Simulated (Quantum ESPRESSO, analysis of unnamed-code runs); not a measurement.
# Carbon on an oxygen site in zircon-type HfSiO₄ (charge −1): force constant and carbon-13 shift of the local mode

## What is wanted

Carbon can enter hafnon, the zircon-type crystal of HfSiO₄, from organic precursors or a graphite furnace. An infrared line suspected of belonging to it can be tested by repeating the preparation with carbon-13: a carbon line moves, a host line hardly does. This memo finds how far the highest local mode should move when negatively charged carbon sits on an oxygen site. It also finds the spring and the counter-mass that the mode implies.

An oxygen site in this structure has one silicon neighbour and two more distant hafnium neighbours. The calculation started from a Materials Project structure and relaxed the defect in a 48-site supercell. For the modes, the carbon, its silicon neighbour and one hafnium neighbour were free to move.

| quantity | symbol | value | unit | origin |
| --- | --- | --- | --- | --- |
| local mode | $\tilde\nu_1$ | 1132.0 | cm⁻¹ | computed [1] |
| highest mode carried mainly by host atoms among the displaced ones | $\tilde\nu_h$ | 688.5 | cm⁻¹ | computed [1] |
| share of the squared mass-weighted amplitude on the C atom | $p$ | 0.834 | – | computed [1] |
| its mass in the calculation | $m_1$ | 12.011 | u | tabulated atomic mass |
| mass of the new isotope | $m_2$ | 13.003 | u | tabulated isotope mass |
| mass of a nearest neighbour, Si (1 within 12 % of the shortest distance) | $M$ | 28.09 | u | tabulated atomic mass |
| shortest distance to a neighbour | $d$ | 1.721 | Å | computed [2] |

[1] Computed: Quantum ESPRESSO 7.5, plane-wave DFT, LDA, GBRV 1.5 LDA potentials; harmonic modes of the atoms near the defect from central differences of forces, the other atoms held.

[2] Computed: Quantum ESPRESSO 7.5, plane-wave DFT, LDA, GBRV 1.5 LDA potentials; relaxation of all atoms of a defect supercell at fixed charge in a uniform background.

Constants: $u$ = 1.6605×10⁻²⁷ kg; $c$ = 2.9979×10⁸ m/s.

## Two masses on a spring

The electrons set the force constants, and they do not respond to the number of neutrons. Only the masses change. We take the motion as harmonic and replace everything that moves against the carbon by one body of mass $\chi M$, where $M$ is the mass of a silicon atom. The relative motion then has

$$\omega^2=k\left(\frac1m+\frac1{\chi M}\right).$$

The two bodies carry equal and opposite momenta, so their kinetic energies are inversely proportional to their masses. The carbon's share of the squared mass-weighted amplitude is therefore

$$p=\frac{\chi M}{m+\chi M},\qquad \chi M=\frac{p\,m}{1-p}.$$

The last approximation is to keep $\chi M$ fixed when the isotope changes.

## Counter-mass and force constant

The computed share gives

$$\chi M=\frac{0.834\times12.011\ \mathrm{u}}{1-0.834}=60.3\ \mathrm{u},\qquad \chi=\frac{60.3}{28.09}=2.15.$$

This is not a count of moving neighbours. A larger $\chi$ means that the surroundings take less of the motion, and in the limit $\chi\to\infty$ they stand still. Here they carry 0.166 of the kinetic energy, whereas silicon in a free Si–C pair would carry 12.011/40.10, or 0.30. The full calculation shows why: a large part of the force that pulls the carbon back comes from atoms other than silicon, and the heavy hafnium neighbour hardly moves in this mode.

The reduced mass is

$$\mu=\frac{12.011\times60.3}{12.011+60.3}\ \mathrm{u}=10.02\ \mathrm{u}.$$

With the wavenumber converted to $1.1320\times10^{5}\ \mathrm{m^{-1}}$, the force constant follows:

$$\begin{aligned}
k&=\mu\,(2\pi c\,\tilde\nu_1)^2\\
&=10.02\times1.6605\times10^{-27}\ \mathrm{kg}\\
&\quad\times\left(2\pi\times2.9979\times10^{8}\ \mathrm{m/s}\times1.1320\times10^{5}\ \mathrm{m^{-1}}\right)^2\\
&=756\ \mathrm{N/m}.
\end{aligned}$$

This constant belongs to the mode and includes more than the Si–C bond. The carbon–silicon distance of 1.721 Å is less than that of an ordinary single bond, but the stiffness of the mode cannot be credited to that bond alone.

## The carbon-13 line

With $k$ and $\chi M$ unchanged,

$$\tilde\nu_2=1132.0\sqrt{\frac{1/13.003+1/60.3}{1/12.011+1/60.3}}
=1132.0\sqrt{\frac{0.09349}{0.09984}}
=1095.4\ \mathrm{cm^{-1}}.$$

Two simpler models need no computed share. A rigid cage gives

$$\tilde\nu_2^{(0)}=1132.0\sqrt{\frac{12.011}{13.003}}=1088.0\ \mathrm{cm^{-1}},$$

and a free Si–C molecule gives

$$\tilde\nu_2^{(1)}=1132.0\sqrt{\frac{12.011\,(13.003+28.09)}{13.003\,(12.011+28.09)}}=1101.3\ \mathrm{cm^{-1}}.$$

The reference is the full dynamical matrix of the displaced atoms, solved again with the new mass and the same force constants.

| quantity | by hand | reference | unit | hand value less reference |
| --- | --- | --- | --- | --- |
| counter-mass from the share against the dynamical matrix with the new mass | 1095.4 | 1095.5 (a) | cm⁻¹ | −0.10 |
| rigid cage against the dynamical matrix with the new mass | 1088.0 | 1095.5 (a) | cm⁻¹ | −7.5 |
| free diatomic against the dynamical matrix with the new mass | 1101.3 | 1095.5 (a) | cm⁻¹ | +5.8 |

(a) Full calculation, as in [1].

## Why the first model agrees

The estimate from the share agrees with the reference to 0.10 cm⁻¹, but much of that agreement is built in. For any harmonic mode with normalised mass-weighted amplitudes $e_i$,

$$\omega^2=\sum_{ij}\frac{e_i\,\Phi_{ij}\,e_j}{\sqrt{m_i m_j}},$$

where $\Phi_{ij}$ are the force constants. A small change of the $e_i$ does not alter this sum to first order, so changing the carbon mass alone gives

$$\frac{d\ln\omega^2}{d\ln m}=-p.$$

The two-mass formula has exactly this slope. The share therefore already holds the first-order answer, and the model supplies only the slight fall of $p$ as carbon grows heavier, worth a few tenths of a cm⁻¹.

The same slope explains the other two misses. The rigid cage sets $p=1$ and shifts the line too far; the free molecule sets $p=28.09/40.10$, or about 0.70, and shifts it too little.

## The answer and its doubt

The mode implies a force constant of 756 N/m and a counter-mass of 60.3 u. Carbon-13 puts the computed line at 1095.4 cm⁻¹, a shift of 36.6 cm⁻¹.

- **Reference isotope.** The starting mass is the natural average, while the main line of a real sample comes from carbon-12. This makes the observable shift about 0.4 cm⁻¹ larger, or roughly 37 cm⁻¹.
- **Force constants.** LDA frequencies of oxides are commonly wrong by a few percent. That is some 30 cm⁻¹ in the position of either line, but only about 1 cm⁻¹ in the shift.
- **Held atoms.** The highest host-like mode of the displaced cluster, at 688.5 cm⁻¹, is not the top of the crystal's spectrum: Si–O stretching in silicates lies roughly around 1000 cm⁻¹. Freeing more atoms cannot lower the highest mode, because its $\omega^2$ is the maximum of the sum above. It would probably spread some amplitude onto oxygen, and a fall of $p$ by 0.05 would reduce the shift by about 2 cm⁻¹.

The most useful next calculation would displace the oxygen atoms around the silicon neighbour, and then further shells until $p$ settles. A measured pair of isotope lines would give $p$ directly from their ratio.

## Use in an experiment

Prepare one sample with natural carbon and one enriched in carbon-13, and divide the measured position of the first line by

$$\frac{\tilde\nu_1}{\tilde\nu_2}=\frac{1132.0}{1095.4}=1.033.$$

This removes most of the error in the absolute frequency. Partial enrichment should give two lines with none between them, since the defect holds one carbon atom. The nearby Si–O absorption is strong, so thin samples and a carbon-free reference are advisable.

To show that a line involves carbon, an error of several cm⁻¹ in the shift is harmless, and even the rigid cage would serve. To tell this site from another carbon defect by the shift alone, the error of the prediction must be smaller than the difference between the shifts of the two defects, which calls for the larger set of displaced atoms.

Wall times in the study that this comes from, which may hold more runs than are used here (Quantum ESPRESSO's pw.x, cutoff 612.3 eV), all on 4 MPI ranks of Arm Neoverse V1, shared host:

| run | level | formula | atoms | charge | k-mesh | runs | wall time |
| --- | --- | --- | --- | --- | --- | --- | --- |
| cell relaxation | LDA | HfSiO4 | 12 | 0 | 5×5×5 | 1 | 4.2 min |
| relaxation of atoms | LDA, spin-polarised | Hf8Si8CO31 | 48 | -1 | – | 1 | 13 min |
| SCF | LDA, spin-polarised | Hf8Si8CO31 | 48 | -1 | – | 18 | 43 to 61 s each |
